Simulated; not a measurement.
**The substitutional impurity Ta_Al in AlN (P6_3mc) at charge +1**

How does the lattice of AlN (P6_3mc) respond to Ta_Al at charge +1, and which states lie at the filling edge? The model is a cell of 72 host atoms with 1 Al taken out and 1 Ta put in.

Method: plane-wave PAW DFT, r2SCAN; relaxation and single points of a defect supercell at fixed charge in a uniform background.

### 1. The starting structure

The cell holds 72 atoms: 35 Al, 36 N and 1 Ta. Cell: a = 9.320 Å, b = 9.320 Å, c = 9.956 Å, α = 90.0°, β = 90.0°, γ = 120.0°. It derives from AlN (space group P6_3mc). Nearest the centre at fractional (0.444, 0.556, 0.500): Ta34 at 0.00 Å, N11 at 1.89 Å, N43 at 1.89 Å, N35 at 1.89 Å, N40 at 1.90 Å, Al9 at 3.07 Å, Al13 at 3.07 Å, Al41 at 3.07 Å. The cell carries charge +1.

Structure file:

```xyz
72
Lattice="9.3196 0.0000 0.0000 -4.6598 8.0710 0.0000 0.0000 0.0000 9.9565" Properties=species:S:1:pos:R:3 pbc="T T T"
Al    1.5533    0.8968    2.4852
Al    0.0000    1.7936    4.9743
N     1.5533    0.8968    4.3848
N     0.0000    1.7936    1.8957
Al    1.5533    0.8968    7.4634
Al    0.0000    1.7936    9.9525
N     1.5533    0.8968    9.3631
N     0.0000    1.7936    6.8739
Al    0.0000    3.5871    2.4852
Al   -1.5533    4.4839    4.9743
N     0.0000    3.5871    4.3848
N    -1.5533    4.4839    1.8957
Al    0.0000    3.5871    7.4634
Al   -1.5533    4.4839    9.9525
N     0.0000    3.5871    9.3631
N    -1.5533    4.4839    6.8739
Al   -1.5533    6.2774    2.4852
Al   -3.1065    7.1742    4.9743
N    -1.5533    6.2774    4.3848
N    -3.1065    7.1742    1.8957
Al   -1.5533    6.2774    7.4634
Al   -3.1065    7.1742    9.9525
N    -1.5533    6.2774    9.3631
N    -3.1065    7.1742    6.8739
Al    4.6598    0.8968    2.4852
Al    3.1065    1.7936    4.9743
N     4.6598    0.8968    4.3848
N     3.1065    1.7936    1.8957
Al    4.6598    0.8968    7.4634
Al    3.1065    1.7936    9.9525
N     4.6598    0.8968    9.3631
N     3.1065    1.7936    6.8739
Al    3.1065    3.5871    2.4852
Ta    1.5533    4.4839    4.9743
N     3.1065    3.5871    4.3848
N     1.5533    4.4839    1.8957
Al    3.1065    3.5871    7.4634
Al    1.5533    4.4839    9.9525
N     3.1065    3.5871    9.3631
N     1.5533    4.4839    6.8739
Al    1.5533    6.2774    2.4852
Al    0.0000    7.1742    4.9743
N     1.5533    6.2774    4.3848
N     0.0000    7.1742    1.8957
Al    1.5533    6.2774    7.4634
Al    0.0000    7.1742    9.9525
N     1.5533    6.2774    9.3631
N     0.0000    7.1742    6.8739
Al    7.7663    0.8968    2.4852
Al    6.2130    1.7936    4.9743
N     7.7663    0.8968    4.3848
N     6.2130    1.7936    1.8957
Al    7.7663    0.8968    7.4634
Al    6.2130    1.7936    9.9525
N     7.7663    0.8968    9.3631
N     6.2130    1.7936    6.8739
Al    6.2130    3.5871    2.4852
Al    4.6598    4.4839    4.9743
N     6.2130    3.5871    4.3848
N     4.6598    4.4839    1.8957
Al    6.2130    3.5871    7.4634
Al    4.6598    4.4839    9.9525
N     6.2130    3.5871    9.3631
N     4.6598    4.4839    6.8739
Al    4.6598    6.2774    2.4852
Al    3.1065    7.1742    4.9743
N     4.6598    6.2774    4.3848
N     3.1065    7.1742    1.8957
Al    4.6598    6.2774    7.4634
Al    3.1065    7.1742    9.9525
N     4.6598    6.2774    9.3631
N     3.1065    7.1742    6.8739
```

The host's dielectric constants go in as inputs: (4.49, 4.49, 4.72) for the electrons alone, (8.15, 8.15, 9.65) with the ions, computed on the host (DFPT, PBEsol, on the r2SCAN cell), and a cell off the functional's own equilibrium shifts the ionic part.

The cell's shortest repeat is 9.3 Å.

The total moment is held at 1 μB.

### 2. Relaxing the atoms, r2SCAN

Random displacements of about 0.05 Å break the site symmetry at the start, so that the relaxation can reach a distorted minimum if there is one. Forces are taken at one point at (¼, ¼, ¼). The cell holds 1 electron fewer than the neutral one, with a uniform background that keeps it neutral on the whole. The electron count is odd, so at least one spin is unpaired; this run locks the moment at 1 μB.

qp1_M1.relax/input.yaml

```yaml
crystal:
  lattice:
    - [9.31956554, 9.0e-08, 0.0]
    - [-4.65978284, 8.07098046, 0.0]
    - [0.0, 0.0, 9.95647772]
  atoms:
    - { symbol: Al, position: [0.22222222, 0.11111111, 0.24960167] }
    - { symbol: Al, position: [0.11111111, 0.22222222, 0.49960167] }
    - { symbol: "N", position: [0.22222222, 0.11111111, 0.44039833] }
    - { symbol: "N", position: [0.11111111, 0.22222222, 0.19039833] }
    - { symbol: Al, position: [0.22222222, 0.11111111, 0.74960167] }
    - { symbol: Al, position: [0.11111111, 0.22222222, 0.99960167] }
    - { symbol: "N", position: [0.22222222, 0.11111111, 0.94039833] }
    - { symbol: "N", position: [0.11111111, 0.22222222, 0.69039833] }
    - { symbol: Al, position: [0.22222222, 0.44444444, 0.24960167] }
    - { symbol: Al, position: [0.11111111, 0.55555556, 0.49960167] }
    - { symbol: "N", position: [0.22222222, 0.44444444, 0.44039833] }
    - { symbol: "N", position: [0.11111111, 0.55555556, 0.19039833] }
    - { symbol: Al, position: [0.22222222, 0.44444444, 0.74960167] }
    - { symbol: Al, position: [0.11111111, 0.55555556, 0.99960167] }
    - { symbol: "N", position: [0.22222222, 0.44444444, 0.94039833] }
    - { symbol: "N", position: [0.11111111, 0.55555556, 0.69039833] }
    - { symbol: Al, position: [0.22222222, 0.77777778, 0.24960167] }
    - { symbol: Al, position: [0.11111111, 0.88888889, 0.49960167] }
    - { symbol: "N", position: [0.22222222, 0.77777778, 0.44039833] }
    - { symbol: "N", position: [0.11111111, 0.88888889, 0.19039833] }
    - { symbol: Al, position: [0.22222222, 0.77777778, 0.74960167] }
    - { symbol: Al, position: [0.11111111, 0.88888889, 0.99960167] }
    - { symbol: "N", position: [0.22222222, 0.77777778, 0.94039833] }
    - { symbol: "N", position: [0.11111111, 0.88888889, 0.69039833] }
    - { symbol: Al, position: [0.55555556, 0.11111111, 0.24960167] }
    - { symbol: Al, position: [0.44444444, 0.22222222, 0.49960167] }
    - { symbol: "N", position: [0.55555556, 0.11111111, 0.44039833] }
    - { symbol: "N", position: [0.44444444, 0.22222222, 0.19039833] }
    - { symbol: Al, position: [0.55555556, 0.11111111, 0.74960167] }
    - { symbol: Al, position: [0.44444444, 0.22222222, 0.99960167] }
    - { symbol: "N", position: [0.55555556, 0.11111111, 0.94039833] }
    - { symbol: "N", position: [0.44444444, 0.22222222, 0.69039833] }
    - { symbol: Al, position: [0.55555556, 0.44444444, 0.24960167] }
    - { symbol: Ta, position: [0.44444444, 0.55555556, 0.49960167] }
    - { symbol: "N", position: [0.55555556, 0.44444444, 0.44039833] }
    - { symbol: "N", position: [0.44444444, 0.55555556, 0.19039833] }
    - { symbol: Al, position: [0.55555556, 0.44444444, 0.74960167] }
    - { symbol: Al, position: [0.44444444, 0.55555556, 0.99960167] }
    - { symbol: "N", position: [0.55555556, 0.44444444, 0.94039833] }
    - { symbol: "N", position: [0.44444444, 0.55555556, 0.69039833] }
    - { symbol: Al, position: [0.55555556, 0.77777778, 0.24960167] }
    - { symbol: Al, position: [0.44444444, 0.88888889, 0.49960167] }
    - { symbol: "N", position: [0.55555556, 0.77777778, 0.44039833] }
    - { symbol: "N", position: [0.44444444, 0.88888889, 0.19039833] }
    - { symbol: Al, position: [0.55555556, 0.77777778, 0.74960167] }
    - { symbol: Al, position: [0.44444444, 0.88888889, 0.99960167] }
    - { symbol: "N", position: [0.55555556, 0.77777778, 0.94039833] }
    - { symbol: "N", position: [0.44444444, 0.88888889, 0.69039833] }
    - { symbol: Al, position: [0.88888889, 0.11111111, 0.24960167] }
    - { symbol: Al, position: [0.77777778, 0.22222222, 0.49960167] }
    - { symbol: "N", position: [0.88888889, 0.11111111, 0.44039833] }
    - { symbol: "N", position: [0.77777778, 0.22222222, 0.19039833] }
    - { symbol: Al, position: [0.88888889, 0.11111111, 0.74960167] }
    - { symbol: Al, position: [0.77777778, 0.22222222, 0.99960167] }
    - { symbol: "N", position: [0.88888889, 0.11111111, 0.94039833] }
    - { symbol: "N", position: [0.77777778, 0.22222222, 0.69039833] }
    - { symbol: Al, position: [0.88888889, 0.44444444, 0.24960167] }
    - { symbol: Al, position: [0.77777778, 0.55555556, 0.49960167] }
    - { symbol: "N", position: [0.88888889, 0.44444444, 0.44039833] }
    - { symbol: "N", position: [0.77777778, 0.55555556, 0.19039833] }
    - { symbol: Al, position: [0.88888889, 0.44444444, 0.74960167] }
    - { symbol: Al, position: [0.77777778, 0.55555556, 0.99960167] }
    - { symbol: "N", position: [0.88888889, 0.44444444, 0.94039833] }
    - { symbol: "N", position: [0.77777778, 0.55555556, 0.69039833] }
    - { symbol: Al, position: [0.88888889, 0.77777778, 0.24960167] }
    - { symbol: Al, position: [0.77777778, 0.88888889, 0.49960167] }
    - { symbol: "N", position: [0.88888889, 0.77777778, 0.44039833] }
    - { symbol: "N", position: [0.77777778, 0.88888889, 0.19039833] }
    - { symbol: Al, position: [0.88888889, 0.77777778, 0.74960167] }
    - { symbol: Al, position: [0.77777778, 0.88888889, 0.99960167] }
    - { symbol: "N", position: [0.88888889, 0.77777778, 0.94039833] }
    - { symbol: "N", position: [0.77777778, 0.88888889, 0.69039833] }
  host:
    repeats: [3, 3, 2]
    atoms:
      - { symbol: Al, position: [0.66666667, 0.33333333, 0.49920333] }
      - { symbol: Al, position: [0.33333333, 0.66666667, 0.99920333] }
      - { symbol: "N", position: [0.66666667, 0.33333333, 0.88079667] }
      - { symbol: "N", position: [0.33333333, 0.66666667, 0.38079667] }
total_charge: 1
basis:
  ecutwfc: 500
  xc_grid: 2
hamiltonian:
  xc: r2scan
  pseudopotentials: { kind: paw, paw: { folder: soft_1 } }
kpoints:
  mp_grid: { grid: [1, 1, 1], shift: [0.25, 0.25, 0.25] }
magnetization:
  spin_polarized: true
  initial_magnetization: 1
  spin_locking: { lock_magnetization: hard }
scf:
  occupations: { method: fixed }
  max_iter: 80
output:
  forces: true
  charged_corrections:
    epsilon: [4.49, 4.49, 4.72]
    static_epsilon: [8.15, 8.15, 9.65]
    defect_position: [0.444444, 0.555556, 0.499602]
relax:
  f_tol: 0.02
  max_steps: 80
  random_displacement: { amplitude: 0.05, seed: 8525 }
checkpoint:
  write: "../qp1_M1.relax.run"
  compress: false
  write_wavefunctions: true
  write_every: 100000
```

Launch:

```sh
$ dft run input.yaml --threads 4 --pin off --max-ram 7536MiB --backend cpu --events-out ev --progress --plain --runs-dir out
```

Numbers of over 12 decimals in the logs are rounded to 6 here.

The log of the run:

```text
[... repeated set-up lines and file paths are left out, and long positions are rounded to six places ...]
Warning: This run holds its total moment fixed (magnetization.spin_locking.lock_magnetization: hard) and mixes its density by anderson or broyden (scf.mixing.algorithm, typed or taken by auto). [...]
Engine: dft, aarch64-unknown-linux-gnu
Pseudopotentials: kind: paw
Pseudopotential: Al, paw, valence charge 3, recommended cutoff 500 eV (meta_gga), soft_1/Al.paw
Pseudopotential: N, paw, valence charge 5, recommended cutoff 500 eV (meta_gga), soft_1/N.paw
Pseudopotential: Ta, paw, valence charge 13, recommended cutoff 500 eV (meta_gga), soft_1/Ta.paw
Functional definition: r2SCAN
  parameter k0 = 0.174
  parameter k1 = 0.065
  parameter a1 = 4.9479
  exchange = r2scan_x(k0 = k0, k1 = k1, a1 = a1)
  correlation = r2scan_c
Crystal: 72 atoms, lattice volume = 748.907 Å³
Basis set: ecut = 500 eV, 18913 PW (Γ), exchange–correlation on 144×144×150 points (8 copies of the dense FFT grid, shifted against one another)
Bands: 221, of which v1, the nominal top of the filled ones, is band 149 counted from 1 (148 counted from 0)
Symmetry: 1 space group operations
k-points: 1
Non-local potential: Al, projectors of the file, l = 0: 2, l = 1: 2, l = 2: 1
Non-local potential: N, projectors of the file, l = 0: 2, l = 1: 2, l = 2: 1
Non-local potential: Ta, projectors of the file, l = 0: 3, l = 1: 2, l = 2: 2, l = 3: 1
PAW form: soft (Blöchl's): semilocal exchange-correlation on the pseudo side does not see the compensation charge
PAW frozen core: Al, regenerated for the run's functional (the file was generated under x = pbe(κ = 0.804, μ = 0.219515), c = pbe(β = 0.066725))
PAW frozen core: N, regenerated for the run's functional (the file was generated under x = pbe(κ = 0.804, μ = 0.219515), c = pbe(β = 0.066725))
PAW frozen core: Ta, regenerated for the run's functional (the file was generated under x = pbe(κ = 0.804, μ = 0.219515), c = pbe(β = 0.066725))
PAW one-centre angular grid: Al, 302 points (default); XC on 160 Gauss nodes
PAW one-centre angular grid: N, 302 points (default); XC on 160 Gauss nodes
PAW one-centre angular grid: Ta, 590 points (default); XC on 160 Gauss nodes
Initial density: superposition of atomic densities (chi_scale 0.1, normalization cell, long waves kept (reshape's long-wave potential 0.28 eV rms))
Starting moments: Σ|m| = 1 μB on 72 of 72 sites
Initial wavefunctions: pseudopotential atomic-orbital guess
Functional: x = r2scan, c = r2scan; τ floored in thin density (d = 2e-4 eV/Å³)
SCF iter   1: F=—  HF=-42874.133945 eV  |F-HF|=—  |Δ(HF+E_count)|=         —  Δρ=6.90e-2 (↑6.90e-2 ↓6.87e-2)  dr2=1.76e2  dr2_τ=5.02e0  dr2_m=2.58e-1  M=1.000 μB ∫|m|=1.014 μB  β_m=1.20  ethr=3.10e-3  ⟨swp⟩=4.0  Hψ=1502  notcnv=0  defer=136
preconditioner: auto → Resta (q_TF=auto, 2.339 Å⁻¹)  ε∞=3.4  [insulator: Δε(μ)=0.043 eV  Ē_g=15.031 eV  n_scr=162 (ndim 8)  ℏωp=23.1 eV  f_vac=0.000  ε∞_Penn≈3.4]
spin=Collinear: Resta preconditioning applied to the charge; magnetization (m = ρ↑ − ρ↓) channel mixes plain (no charge-response kernel on spin).
SCF iter   2: F=—  HF=-42838.853689 eV  |F-HF|=—  |Δ(HF+E_count)|=    3.53e1  Δρ=3.59e-2 (↑3.57e-2 ↓3.59e-2)  dr2=4.92e1  dr2_τ=3.88e-1  dr2_m=5.04e-3  M=1.000 μB ∫|m|=1.096 μB  β_m=1.20  ethr=3.10e-3  ⟨swp⟩=3.0  Hψ=769  notcnv=0  defer=138  κ⁻¹=1.0e0(r=1)
SCF iter   3: F=—  HF=-42833.337159 eV  |F-HF|=—  |Δ(HF+E_count)|=    5.52e0  Δρ=1.77e-2 (↑1.77e-2 ↓1.77e-2)  dr2=6.06e0  dr2_τ=6.36e-2  dr2_m=3.61e-3  M=1.000 μB ∫|m|=1.150 μB  β_m=1.20  ethr=3.10e-3  ⟨swp⟩=3.0  Hψ=689  notcnv=0  defer=138  κ⁻¹=6.5e-2(r=2)
SCF iter   4: F=—  HF=-42833.977430 eV  |F-HF|=—  |Δ(HF+E_count)|=   6.40e-1  Δρ=1.18e-2 (↑1.18e-2 ↓1.18e-2)  dr2=2.06e0  dr2_τ=3.09e-2  dr2_m=2.46e-3  M=1.000 μB ∫|m|=1.125 μB  β_m=1.20  ethr=2.04e-3  ⟨swp⟩=2.0  Hψ=463  notcnv=0  defer=141  κ⁻¹=6.7e-3(r=3)
SCF iter   5: F=—  HF=-42834.150078 eV  |F-HF|=—  |Δ(HF+E_count)|=   1.73e-1  Δρ=2.50e-3 (↑2.39e-3 ↓2.50e-3)  dr2=1.53e-1  dr2_τ=1.73e-3  dr2_m=1.45e-3  M=1.000 μB ∫|m|=1.134 μB  β_m=1.20  ethr=6.92e-4  ⟨swp⟩=2.0  Hψ=457  notcnv=0  defer=140  κ⁻¹=4.3e-4(r=4)
SCF iter   6: F=—  HF=-42834.161060 eV  |F-HF|=—  |Δ(HF+E_count)|=   1.10e-2  Δρ=1.18e-3 (↑1.18e-3 ↓1.08e-3)  dr2=1.99e-2  dr2_τ=3.63e-4  dr2_m=1.04e-3  M=1.000 μB ∫|m|=1.126 μB  β_m=1.20  ethr=5.15e-5  ⟨swp⟩=3.0  Hψ=687  notcnv=0  defer=141  κ⁻¹=1.9e-4(r=5)
SCF iter   7: F=—  HF=-42834.166803 eV  |F-HF|=—  |Δ(HF+E_count)|=   5.74e-3  Δρ=7.77e-4 (↑7.77e-4 ↓7.49e-4)  dr2=9.84e-3  dr2_τ=1.24e-4  dr2_m=2.32e-4  M=1.000 μB ∫|m|=1.119 μB  β_m=1.20  ethr=6.71e-6  ⟨swp⟩=3.0  Hψ=611  notcnv=0  defer=141  κ⁻¹=3.0e-5(r=6)
SCF iter   8: F=—  HF=-42834.167676 eV  |F-HF|=—  |Δ(HF+E_count)|=   8.73e-4  Δρ=4.11e-4 (↑3.27e-4 ↓4.11e-4)  dr2=2.31e-3  dr2_τ=4.43e-5  dr2_m=6.88e-5  M=1.000 μB ∫|m|=1.114 μB  β_m=1.20  ethr=3.31e-6  ⟨swp⟩=3.0  Hψ=679  notcnv=0  defer=141  κ⁻¹=8.9e-6(r=7)
SCF iter   9: F=—  HF=-42834.168409 eV  |F-HF|=—  |Δ(HF+E_count)|=   7.34e-4  Δρ=2.15e-4 (↑2.15e-4 ↓1.87e-4)  dr2=5.74e-4  dr2_τ=1.43e-5  dr2_m=4.74e-5  M=1.000 μB ∫|m|=1.113 μB  β_m=1.20  ethr=7.77e-7  ⟨swp⟩=2.5  Hψ=608  notcnv=0  defer=141  κ⁻¹=4.0e-6(r=8)
[...]
relax step   9: F+E_penalty+E_count = -42837.42036262 eV  Δ(F+E_penalty+E_count) = -8.871e-5 eV  max|allowed force component| = 8.720e-3 eV/Å  Δτ_max = 0.0018 Å  (8 SCF iters, accepted)
NSCF: frozen V_eff on 1 k-points
the band table was solved once a step of the walk had ended and its energy, with any forces and stress, was formed, with the checks that follow a solve (2386 applications of the Hamiltonian). They found nothing against the state; [...]
iter 1 solved again at ethr=2.46e-12 eV; its pass at ethr=3.10e-3 eV (dr2=7.29e-9 eV) is discarded
SCF iter   1: F=—  HF=-42837.420363 eV  |F-HF|=—  |Δ(HF+E_count)|=         —  Δρ=7.69e-7 (↑7.69e-7 ↓5.88e-7)  dr2=7.27e-9  dr2_τ=1.09e-10  dr2_m=1.90e-10  M=1.000 μB ∫|m|=1.119 μB  β_m=1.20  ethr=2.46e-12  ⟨swp⟩=1.0  Hψ=1234  notcnv=0
SCF iter   2: F=-42837.420363 eV  HF=-42837.420363 eV  |F-HF|=1.31e-10  |Δ(HF+E_count)|=  6.40e-10  Δρ=5.90e-7 (↑5.90e-7 ↓4.92e-7)  dr2=4.69e-9  dr2_τ=5.05e-11  dr2_m=3.88e-11  M=1.000 μB ∫|m|=1.119 μB  ethr=2.45e-12  ⟨swp⟩=2.0  Hψ=725  notcnv=0
SCF 10 converged in 2 iterations: F = -42837.420363 eV  dr2 = 4.69e-9
NSCF: frozen V_eff on 1 k-points
the band table was solved once a step of the walk had ended and its energy, with any forces and stress, was formed, with the checks that follow a solve (1557 applications of the Hamiltonian). They found nothing against the state; [...]
SCF converged after 2 iterations
Stability not checked: this state was not tested for a lower state beside it, because the mixer in use, unlike msr1, does not test its closes by its own steps (another_mixer; see scf.mixing.algorithm and scf.lower_state_search)
Magnetization: 1.0000 μB (149.0000 up, 148.0000 down)
Absolute magnetization: 1.1233 μB (∫|ρ↑−ρ↓|, with the PAW one-centre terms)
Spin contamination: 0.0041 ħ² per cell (⟨S²⟩ above its minimum at these occupations)
Per-site moments (μB) at R_I (Å): [(8.359994992167524e-5, 0.776184), (0.000599759, 0.769240), (0.000364967, 0.776427), [... 69 left out ...]
Free energy (F): -42837.420363 eV
Harris-Foulkes:  -42837.420363 eV  (|F-HF|=1.31e-10)
Internal energy: -42837.420363 eV  (E = F + TS)
E sigma→0 (E₀):  -42837.420363 eV
Fermi energy:    10.573734 (↑ 10.573734, ↓ 6.964751) eV
--- Per-component energies (eV) ---
  E_band       = 220.031028
  E_kinetic    = 6042.898556
  E_local      = -8816.986713  (includes V_loc(G=0)·N_el)
  E_nonlocal   = 1550.839502
  E_hartree    = 3326.920613
  E_xc         = -3729.501310
  E_vxc        = -4461.378599  (∫ρ·V_xc dr)
  E_paw        = -29637.121498  (= ΣΔE_a)
  E_vpaw       = -986.550944  (= ΣTr[D̂ρ^β])
  E_aug_tail   = 0.000492  (compensation charges beyond the density's cutoff)
  E_vtau       = 237.367565  (kinetic-family band-sum trace: ∫τ·v_τ [+ j·A + Jᵃ·Aᵃ] dr)
  E_ewald      = -11570.545350
  E_core_change = -3.924654  (= ΣΔE_core)
  E_smearing   = -0.000000  (= −TS)
  E_closure    = -0.000000  (closes the sum)
  E_deformation_potential = 17.562646  (in the stress; not in F)
  Σ components = -42837.420363   (vs F -42837.420363, Δ=0.00e0)
--- Forces (eV/Å), atoms counted from 1 ---
  atom   1  Al    -0.00025094    -0.00086784    -0.00030563
  atom   2  Al     0.00026610    -0.00288881     0.00003419
  [... 6 atoms left out ...]
  atom   9  Al    -0.00084316    -0.00085366    -0.00343285
  [... 1 atom left out ...]
  atom  11  N      0.00408023     0.00558253     0.00459389
  [... 1 atom left out ...]
  atom  13  Al     0.00007421    -0.00049261     0.00166626
  [... 20 atoms left out ...]
  atom  34  Ta    -0.00775415    -0.00870596    -0.00129340
  atom  35  N      0.00429663     0.00447751     0.00045631
  [... 1 atom left out ...]
  atom  37  Al    -0.00003957    -0.00109371     0.00039703
  [... 2 atoms left out ...]
  atom  40  N     -0.00031978    -0.00193955     0.00058971
  atom  41  Al    -0.00077242     0.00164458     0.00123451
  [... 1 atom left out ...]
  atom  43  N      0.00242941     0.00396969    -0.00267050
  [... 1 atom left out ...]
  atom  45  Al    -0.00039214     0.00005618    -0.00087907
  [... 27 atoms left out ...]
  max |Σ_I F_I| component: 2.10e-2 eV/Å
--- Charged-cell corrections in eV (Makov–Payne, q = +1.000 e, ε = [8.150, 8.150, 9.650]) ---
  F (periodic)     = -42837.420363  (uncorrected; the corrections below are reported, never added to it)
  E_corr1          = +0.262777  (monopole, q²α_M/2ε̄L, of the cell on which ε is isotropic)
  F Makov-Payne    = -42837.157585  (F + E_corr1; no measured alignment; for a localised charge, not one spread in a band: unchecked)
  no potential alignment in this run, which stands beside a crystal: run the host's input off dft write-host-input, and read the two finished runs by dft place-levels (neither reads a slab, a wire or a sheet, whose cell leaves a vacuum)
--- Band table (eV) ---
  k-point 0 ↑: bands = ["-60.8669", "-27.1197", "-26.9595", "-26.9371", [... 213 left out ...] "18.0499", "18.0778", "18.1648", "18.2467"]
  k-point 0 ↓: bands = ["-60.5346", "-26.9746", "-26.3042", "-26.2340", [... 213 left out ...] "18.0578", "18.0890", "18.1753", "18.2806"]
--- Relaxed structure (9 steps of the walk, 8 accepted, 0 SCFs on fresh bases) ---
  F+E_penalty+E_count = -42837.42036262 eV   max|allowed force component| = 8.720e-3 eV/Å
  atoms:
    - { symbol: Al, position: [0.221676, 0.111189, 0.249316] }
    - { symbol: Al, position: [0.106701, 0.219408, 0.501066] }
    [... 6 atoms left out ...]
    - { symbol: Al, position: [0.215656, 0.441863, 0.244448] }
    [... 1 atom left out ...]
    - { symbol: N, position: [0.207437, 0.440302, 0.435626] }
    [... 1 atom left out ...]
    - { symbol: Al, position: [0.221495, 0.443421, 0.751587] }
    [... 20 atoms left out ...]
    - { symbol: Ta, position: [0.449210, 0.553365, 0.483821] }
    - { symbol: N, position: [0.563954, 0.434630, 0.437246] }
    [... 1 atom left out ...]
    - { symbol: Al, position: [0.557315, 0.443191, 0.753468] }
    [... 2 atoms left out ...]
    - { symbol: N, position: [0.446252, 0.554807, 0.692444] }
    - { symbol: Al, position: [0.558219, 0.784559, 0.244210] }
    [... 1 atom left out ...]
    - { symbol: N, position: [0.559499, 0.793374, 0.435916] }
    [... 1 atom left out ...]
    - { symbol: Al, position: [0.557200, 0.779185, 0.751959] }
    [... 27 atoms left out ...]
```

Run time: 4.7 min. Hardware: 4 threads of Arm Neoverse V2, shared host; peak memory 2.7 GiB.

(Continued in part 2 of 2.)

[Logs are printed without paths, hosts, clocks, repeated set-up lines and the standing remarks that a program may print on its own settings, such as how far it seeks lower states.]

[Hosts, paths, dates, database ids (printed as entryN), source tags and the programs' standing remarks are cut or masked in the printed files.]

[A defect's name tells the site on which it was built; relaxed atoms can leave that site.]

[For some hosts the program warned that the k-mesh of the response run may be too coarse for force constants and the static dielectric constant; such warnings are not shown here.]
